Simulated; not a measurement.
# Band gap of ReS2 (layers cut from the bulk crystal) from density functionals to GW, part 2 of 2

Wanted: a ladder of band gaps for ReS2 (layers cut from the bulk crystal), from density functionals to G0W0.

Density functionals, hybrids and G0W0, plane waves, PAW. Known limits of the many-body steps: finite bands, screening cutoff and k mesh; no spin-orbit coupling in G0W0; no spin polarisation; screening cutoff under 40 eV in some runs.

So far. Step 4 (r2SCAN on the 6×6×1 mesh): Over mesh and listed points the gap is 1.573 eV, from k = (0.133, 0.067, 0.000) to k = Γ. The least direct gap found is 1.588 eV, at k = Γ. On the 6×6×1 mesh alone the same run gives 1.576 eV, so that mesh misses an edge of r2SCAN: 1.576 − 1.573 = +0.003 eV. r2SCAN against PBE: 1.573 − 1.450 = +0.123 eV. The runs also differ in mesh (3×3×1 and 6×6×1) and plane-wave cutoff (420 eV and 500 eV), so how much of this comes from the functional alone is not known.

In doubt: masses and optical values from hybrid runs of this build are listed as unsure (step 8), which bears on the screening that GW takes from such a start.

## 6. PBE0 on the 3×3×1 mesh

PBE0 mixes in a quarter of exact exchange at all distances.

This step: DFT, PBE0, plane waves, PAW; PAW set soft_1.

The input, input.yaml:

```yaml
crystal:
  lattice:
    - [6.357665358, -0.0033767566, 0.0]
    - [3.1190911668, 5.6574047747, 0.0]
    - [0.0, 0.0, 30.2]
  atoms:
    - { symbol: S, position: [0.3582683423, 0.7692635597, 0.4419683551] }
    - { symbol: S, position: [0.8957908131, 0.7245980455, 0.4478436951] }
    - { symbol: S, position: [0.8586218764, 0.263152861, 0.4549781109] }
    - { symbol: S, position: [0.395811389, 0.2329638561, 0.4604979268] }
    - { symbol: Re, position: [0.6518401096, 0.6405335474, 0.4982297783] }
    - { symbol: Re, position: [0.2240202838, 0.6145324422, 0.4995560248] }
    - { symbol: Re, position: [0.2011098174, 0.042763961, 0.5004439227] }
    - { symbol: Re, position: [0.7732895946, 0.0167629048, 0.5017704558] }
    - { symbol: S, position: [0.0293191229, 0.4243345861, 0.5395020861] }
    - { symbol: S, position: [0.5665070909, 0.3941453228, 0.5450222655] }
    - { symbol: S, position: [0.5293389274, 0.9327025765, 0.552156292] }
    - { symbol: S, position: [0.0668624227, 0.8880363369, 0.5580316449] }
  periodic: [true, true, false]
kpoints:
  mp_grid: { grid: [3, 3, 1] }
  band_path:
    path:
      - [0.0, 0.0, 0.0]
      - [0.5, 0.0, 0.0]
      - [0.6666666667, 0.3333333333, 0.0]
      - [0.1333333333, 0.0666666667, 0.0]
    npoints: 1
hamiltonian:
  xc: pbe0
  pseudopotentials: { kind: paw, paw: { folder: soft_1 } }
scf:
  occupations: { method: fixed }
  n_extra_bands: 8
output:
  eigenvalues: true
```

On the command line:

```console
$ dft run input.yaml --threads 3 --pin off --max-ram 92160MiB --backend cuda --events-out ev --progress --plain --runs-dir out --devices 1 --max-vram 13GiB
```

Numbers of over 12 decimals in the logs are rounded to 6 here.

What it wrote:

```text
[...]
GPUs: using 1 of 1 available (devices: 1).
[...]
GPU FFT provider: cuFFT
GPU libraries: cuBLAS 13.8.2, cuFFT 12.4.0, cuSOLVER 12.3.4
Crystal: 12 atoms, lattice volume = 1086.548 Å³
Basis set: ecut = 420 eV, 21233 PW (Γ)
Bands: 62, of which v1, the nominal top of the filled ones, is band 54 counted from 1 (53 counted from 0)
Symmetry: 2 space group operations
[...]
k-points: 5 of 9
[...]
k-point 0: bands = [... 50 lower, -7.2219, -7.1380, -7.0203, -6.6992, -3.9186, -3.2094, -3.1018, -2.9649, ... 4 higher]
  k-point 1: bands = [... 50 lower, -7.5814, -7.3348, -6.9342, -6.7922, -3.6267, -3.2327, -3.0911, -2.9757, ... 4 higher]
  k-point 2: bands = [... 50 lower, -7.4521, -7.4069, -7.3159, -6.8451, -3.5603, -3.1939, -3.1056, -2.9945, ... 4 higher]
  k-point 4: bands = [... 50 lower, -7.6165, -7.3844, -7.2436, -7.1196, -3.6028, -3.4379, -3.1648, -2.9172, ... 4 higher]
  the weakly bound empty levels are not read free of the cell's end (exact_exchange)
[key lines of the parts left out:]
Free energy (F): -50700.495461 eV
Fermi energy:    -6.699169 eV
```

It took 58 s on 1 × NVIDIA H100 80GB HBM3 (shared by 6 runs) with 3 threads of AMD EPYC 7R13 (Zen 3), shared host; peak memory 2.4 GiB.

This step gave:

```yaml
gap: 2.767 eV
valence_top_at: k = (0.133, 0.067, 0.000)
conduction_bottom_at: Γ
least_direct_gap: 2.781 eV
ionisation_potential_top_face: 6.685 eV
electron_affinity_top_face: 3.919 eV
exact_exchange_fraction: 0.25
```

Over mesh and listed points the gap is 2.767 eV, from k = (0.133, 0.067, 0.000) to k = Γ. The least direct gap found is 2.781 eV, at k = Γ. On the 3×3×1 mesh alone the same run gives 2.781 eV, so that mesh misses an edge of PBE0: 2.781 − 2.767 = +0.014 eV. PBE0 against HSE06: 2.767 − 2.081 = +0.686 eV, with the same mesh, files and cutoff, and both edges at the same k points. The program's warnings for this run: structure snapped to symmetry.

## 7. G0W0@PBE, 3×3×1 mesh, 1602 empty bands, screening to 75 eV, PAW set soft_1 files

G0W0 replaces the xc potential by a self-energy built once from the orbitals of the start. Levels are corrected in the window of bands that the input names, at points of the mesh.

This step: G0W0 on PBE, plane waves, PAW; PAW set soft_1.

Changes to input.yaml since step 6:

```diff
@@ -21,11 +21,4 @@
   mp_grid: { grid: [3, 3, 1] }
-  band_path:
-    path:
-      - [0.0, 0.0, 0.0]
-      - [0.5, 0.0, 0.0]
-      - [0.6666666667, 0.3333333333, 0.0]
-      - [0.1333333333, 0.0666666667, 0.0]
-    npoints: 1
 hamiltonian:
-  xc: pbe0
+  xc: pbe
   pseudopotentials: { kind: paw, paw: { folder: soft_1 } }
@@ -33,4 +26,8 @@
   occupations: { method: fixed }
-  n_extra_bands: 8
-output:
-  eigenvalues: true
+  convergence: { dr2_threshold: 1.0e-10 }
+gw:
+  n_empty_bands: 1602
+  ecut_chi: 75.0
+  qp_bands: [v4, c4]
+  qp_kpoints: band_edges
+  screening: { model: contour_deformation }
```

What it wrote:

```text
[...]
GPUs: using 1 of 1 available (devices: 1).
[...]
GPU FFT provider: cuFFT
GPU libraries: cuBLAS 13.8.2, cuFFT 12.4.0, cuSOLVER 12.3.4
Crystal: 12 atoms, lattice volume = 1086.548 Å³
Basis set: ecut = 420 eV, 21233 PW (Γ)
Bands: 66, of which v1, the nominal top of the filled ones, is band 54 counted from 1 (53 counted from 0)
Symmetry: 2 space group operations
[...]
k-points: 5 of 9
[...]
0    58     -3.4995   -18.4965    -3.6100   -22.8379  0.7207    -2.7488    -2.7681  root
[...]
4    55     -4.0627   -16.7301    -3.2688   -20.6727  0.7298    -3.3755    -3.3888  root
     4    56     -3.9643   -15.4390    -3.4261   -19.5269  0.7312    -3.2894    -3.3025  root
     4    57     -3.6945   -15.2958    -3.3848   -19.3280  0.7293    -3.0340    -3.0471  root
     4    58     -3.4950   -15.6440    -3.6129   -19.9338  0.7280    -2.8023    -2.8182  root
[key lines of the parts left out:]
SCF converged after 15 iterations
Free energy (F): -50700.627820 eV
Fermi energy:    -5.795193 eV
```

Wall time 83 s (1 × NVIDIA H100 80GB HBM3 (shared by 6 runs) with 3 threads); peak memory 6.5 GiB; 1.7 min of CPU time.

Numbers from this step:

| Quantity | Value |
| --- | --- |
| bands summed | 1656 |
| plane waves in the screening matrix | 1613 |
| G0W0 gap over the corrected points | 2.259 eV |
| k of the valence top | 0, 0, 0 |
| k of the conduction bottom | 0, 0, 0 |
| starting gap on the mesh | 1.470 eV |
| Z at the valence top | 0.7308 |
| Z at the conduction bottom | 0.7325 |
| least direct G0W0 gap over the corrected points | 2.259 eV |

Over all 5 irreducible mesh points the G0W0 gap is 2.259 eV, direct, at k = Γ. The PBE gap of this run on the mesh is 1.470 eV. The two states that bound the G0W0 gap lie that far apart at the start, so the correction of the gap is 2.259 − 1.470 = +0.789 eV. The program's warnings for this run: structure snapped to symmetry.

## 8. G0W0@HSE06, 3×3×1 mesh, 744 empty bands, screening to 45 eV, PAW set soft_1 files

This step: G0W0 on HSE06, plane waves, PAW; PAW set soft_1.

Changes to input.yaml since step 7:

```diff
@@ -22,3 +22,3 @@
 hamiltonian:
-  xc: pbe
+  xc: hse06
   pseudopotentials: { kind: paw, paw: { folder: soft_1 } }
@@ -26,6 +26,5 @@
   occupations: { method: fixed }
-  convergence: { dr2_threshold: 1.0e-10 }
 gw:
-  n_empty_bands: 1602
-  ecut_chi: 75.0
+  n_empty_bands: 744
+  ecut_chi: 45.0
   qp_bands: [v4, c4]
```

What it wrote:

```text
[...]
GPUs: using 1 of 1 available (devices: 1).
[...]
GPU FFT provider: cuFFT
GPU libraries: cuBLAS 13.8.2, cuFFT 12.4.0, cuSOLVER 12.3.4
Crystal: 12 atoms, lattice volume = 1086.548 Å³
Basis set: ecut = 420 eV, 21233 PW (Γ)
Bands: 66, of which v1, the nominal top of the filled ones, is band 54 counted from 1 (53 counted from 0)
Symmetry: 2 space group operations
[...]
k-points: 5 of 9
[...]
0    57     -3.4605   -17.0544    -3.0418   -21.0172  0.7629    -2.5204    -2.5395  root
     0    58     -3.3209   -18.2925    -3.1715   -22.4101  0.7606    -2.3538    -2.3748  root
[...]
4    55     -3.9491   -16.7475    -2.8499   -20.5107  0.7688    -3.0191    -3.0357  root
     4    56     -3.7927   -15.3535    -3.0045   -19.2072  0.7701    -2.9292    -2.9437  root
     4    57     -3.5189   -15.1388    -2.9658   -18.9402  0.7692    -2.6688    -2.6834  root
     4    58     -3.2766   -15.5221    -3.1308   -19.4976  0.7666    -2.4159    -2.4319  root
[key lines of the parts left out:]
Free energy (F): -50709.207874 eV
Fermi energy:    -6.340857 eV
```

The job ended after 6.8 min (1 × NVIDIA H100 80GB HBM3 (shared by 6 runs) with 3 threads; peak memory 4.2 GiB; 11 min of CPU time).

Numbers from this step:

- bands summed: 798
- plane waves in the screening matrix: 761
- G0W0 gap over the corrected points: 2.575 eV
- k of the valence top: 0, 0, 0
- k of the conduction bottom: 0, 0, 0
- starting gap on the mesh: 2.091 eV
- Z at the valence top: 0.7697
- Z at the conduction bottom: 0.7726
- least direct G0W0 gap over the corrected points: 2.575 eV

Over all 5 irreducible mesh points the G0W0 gap is 2.575 eV, direct, at k = Γ. The HSE06 gap of this run on the mesh is 2.091 eV. The two states that bound the G0W0 gap lie that far apart at the start, so the correction of the gap is 2.575 − 2.091 = +0.484 eV. G0W0@HSE06 against G0W0@PBE with 798 bands (a further run, in the table below): 2.575 − 2.237 = +0.338 eV, with the same mesh, files and cutoffs, and both edges at the same k points. The program's warnings for this run: structure snapped to symmetry.

## 9. The ladder

Each gap is the least one over the points named; times are wall times on shared hosts, not benchmarks. A G0W0 time includes the run's own self-consistent start. Runs with listed points see these and the mesh alone, so an edge that moves elsewhere is missed. Rows marked * are further runs, not shown as steps, whose inputs differ from the G0W0 step on the same start in the columns given; solver thresholds can differ too.

```csv
level,mesh,"files, cutoff","bands summed, screening",points,gap (eV),valence top,conduction bottom,least direct gap (eV),time
PBE,3×3×1,"soft_1 PAW, 420 eV",-,mesh and path,1.450,"(0.133, 0.067, 0.000)",Γ,1.470,10 s
PBE+SOC,6×6×1,"soft_1 PAW, 420 eV",-,mesh and path,1.345,"(0.067, 0.033, 0.000)",Γ,1.349,25 s
r2SCAN,6×6×1,"soft_1 PAW, 500 eV",-,mesh and listed points,1.573,"(0.133, 0.067, 0.000)",Γ,1.588,17 s
HSE06,3×3×1,"soft_1 PAW, 420 eV",-,mesh and listed points,2.081,"(0.133, 0.067, 0.000)",Γ,2.091,61 s
PBE0,3×3×1,"soft_1 PAW, 420 eV",-,mesh and listed points,2.767,"(0.133, 0.067, 0.000)",Γ,2.781,58 s
G0W0@PBE*,3×3×1,"soft_1 PAW, 420 eV","317, 22.5 eV",all 5 irreducible mesh points,2.177,Γ,Γ,2.177,24 s
G0W0@PBE*,3×3×1,"soft_1 PAW, 420 eV","798, 45 eV",all 5 irreducible mesh points,2.237,Γ,Γ,2.237,38 s
G0W0@PBE,3×3×1,"soft_1 PAW, 420 eV","1656, 75 eV",all 5 irreducible mesh points,2.259,Γ,Γ,2.259,83 s
G0W0@PBE*,6×6×1,"soft_1 PAW, 420 eV","798, 45 eV",all 20 irreducible mesh points,2.242,"(0.167, 0.167, 0.000)",Γ,2.257,4.9 min
G0W0@HSE06,3×3×1,"soft_1 PAW, 420 eV","798, 45 eV",all 5 irreducible mesh points,2.575,Γ,Γ,2.575,6.8 min
```

## 10. Summary of results

| Item | Value |
| --- | --- |
| PBE, over mesh and path | 1.450 eV |
| PBE+SOC, over mesh and path | 1.345 eV |
| r2SCAN, over mesh and listed points | 1.573 eV |
| HSE06, over mesh and listed points | 2.081 eV |
| PBE0, over mesh and listed points | 2.767 eV |
| G0W0@PBE (1656 bands, 3×3×1), over all 5 irreducible mesh points | 2.259 eV |
| G0W0@HSE06, over all 5 irreducible mesh points | 2.575 eV |
| known limits | finite bands, screening cutoff and k mesh; no spin-orbit coupling in G0W0; no spin polarisation; screening cutoff under 40 eV in some runs |

In words: The rows run from 1.345 eV (PBE+SOC) to 2.767 eV (PBE0). They differ in mesh, plane-wave cutoff, bands and screening cutoff of G0W0 and the points over which the gap was sought as well as in level, so only pairs that share these are like for like. HSE06 against PBE: 2.081 − 1.450 = +0.631 eV, with the same mesh, files and cutoff, and both edges at the same k points. PBE0 against HSE06: 2.767 − 2.081 = +0.686 eV, with the same mesh, files and cutoff, and both edges at the same k points. G0W0@HSE06 against G0W0@PBE with 798 bands: 2.575 − 2.237 = +0.338 eV, with the same mesh, files and cutoffs, and both edges at the same k points. G0W0@PBE (1656 bands, 3×3×1) moves the gap of its own start on the mesh by 2.259 − 1.470 = +0.789 eV, between the same two levels. Over mesh and path, PBE puts the valence top at k = (0.133, 0.067, 0.000), where no G0W0 correction was computed. The G0W0 gap over the whole zone is therefore not known from this run; at its settings it can only be equal to or under the 2.259 eV found, and no correction is carried over from another point. For the start itself the gap is 1.450 eV over mesh and path and 1.470 eV on the mesh of the G0W0 run. G0W0@HSE06 moves the gap of its own start on the mesh by 2.575 − 2.091 = +0.484 eV, between the same two levels. Over mesh and listed points, HSE06 puts the valence top at k = (0.133, 0.067, 0.000), where no G0W0 correction was computed. The G0W0 gap over the whole zone is therefore not known from this run; at its settings it can only be equal to or under the 2.575 eV found, and no correction is carried over from another point. For the start itself the gap is 2.081 eV over mesh and listed points and 2.091 eV on the mesh of the G0W0 run. What spin-orbit coupling does to the G0W0 levels was not computed, so no sum with the G0W0 gap is formed. For G0W0@PBE: from 317 bands and 22.5 eV to 1656 bands and 75 eV the gap moves by 2.259 − 2.177 = +0.082 eV (rung by rung 2.177, 2.237, 2.259 eV); bands and screening cutoff rise together, so their parts are not told apart. A line in one over the bands through the two highest rungs gives 2.259 + (2.259 − 2.237) × 798 / (1656 − 798) = 2.279 eV, and through the pair below 2.237 + (2.237 − 2.177) × 317 / (798 − 317) = 2.277 eV. The two agree within 0.03 eV and the same two states bound the gap in each rung, so 2.279 eV is taken as an estimate of the limit on this mesh. The other G0W0 rows are shown at one basis each (798 bands), so their distance from the limit is not known here. With the 6×6×1 mesh in place of the 3×3×1 mesh and all else as in the G0W0@PBE row with 798 bands, the gap differs by 2.242 − 2.237 = +0.005 eV, and that of the start by 1.455 − 1.470 = −0.015 eV; an edge lies at another k point, so this need not be the shift of one pair of states. For G0W0@PBE (1656 bands, 3×3×1): the program's warnings for this run: structure snapped to symmetry. For G0W0@HSE06: the program's warnings for this run: structure snapped to symmetry. For the further run with 317 bands on the 3×3×1 mesh, the program warns: structure snapped to symmetry. For the further run with 798 bands on the 3×3×1 mesh, the program warns: structure snapped to symmetry. For the further run with 798 bands on the 6×6×1 mesh, the program warns: structure snapped to symmetry. The G0W0 runs are scalar-relativistic. The runs have no spin polarisation, and the cell holds Re; whether a magnetic state lies lower is not shown here. Where d states form a band edge, one-shot GW is known to depend on its start; the orbital character of the edges was not analysed here. G0W0 is shown with one set of atomic data (soft_1 PAW), so the error from the files is not known here. A screening cutoff under 40 eV is crude: G0W0@PBE with 317 bands at 22.5 eV.

[Paths, hosts, dates, memory and timing lines, banners, echoed tables and standing remarks are left out of the program output.]

[Logs are printed without paths, hosts, clocks, repeated set-up lines and the standing remarks that a program may print on its own settings, such as how far it seeks lower states.]

[Runs of the session that timed out or met a known fault of the program may be left out.]

[Cells called generated may have been cut or substituted from an entry of the Crystallography Open Database or the Materials Project.]

[Hosts, paths, dates, database ids (printed as entryN), source tags and the programs' standing remarks are cut or masked in the printed files.]
